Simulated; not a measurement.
Entries from a set of simulations; values are calculated unless marked as measured.

**Mg (P6_3/mmc, 2 atoms in the cell): from the cell to its phonons**

It takes space group P6_3/mmc (No. 194, hexagonal). Conventional cell: a = 3.179 Å, b = 3.179 Å, c = 5.140 Å, α = 90.00°, β = 90.00°, γ = 120.00°. Nearest to Mg lie 12 Mg at 3.16 to 3.18 Å.

* method: DFT PBEsol, scalar-relativistic, plane waves, PAW; PAW set soft_1
* program: unnamed code
* settings of one run: cutoff 420 eV, 18×18×10 k-mesh, 3×3×2 q-mesh, Methfessel-Paxton occupations, smearing width 0.2 eV, PAW set soft 1
* cost: 4 runs, 81 s in all on 8 threads of Arm Neoverse V1, shared host (the runs of this entry)
* notes: With no gap, or one that is small against the smearing, the frequencies hang on the k mesh and the smearing, most of all near Kohn anomalies. The PAW files were made for PBE and serve the other functionals too. These are harmonic frequencies at zero temperature: anharmonic shifts, linewidths and thermal expansion are left out.
* space group after relaxation (within 0.01 Å): P6_3/mmc
* volume per atom: 22.5 Å³
* electronic character: no gap on this mesh
* highest optical mode at the zone centre (no LO-TO term): 255 cm⁻¹
* lowest optical zone-centre mode: 128 cm⁻¹
* lowest mode on the q mesh (acoustic modes at Γ apart): 95.9 cm⁻¹
* highest frequency on the path or at a solved wavevector: 255 cm⁻¹
* zero-point energy per atom: 32.1 meV
* heat capacity at 300 K: 23.5 J/(mol atoms K)
* vibrational entropy at 300 K: 31.5 J/(mol atoms K)
* Debye temperature (second moment): 332 K
* imaginary modes on the 3×3×2 q mesh: none

The structure is a minimum as far as tested: no mode is imaginary at the 6 irreducible wavevectors of the 3×3×2 mesh, and the softest away from the acoustic zeros lies at 96 cm⁻¹. The optical modes at Γ span 128 to 255 cm⁻¹.

[Hosts, paths, dates, database ids (printed as entryN), source tags and the programs' standing remarks are cut or masked in the printed files.]
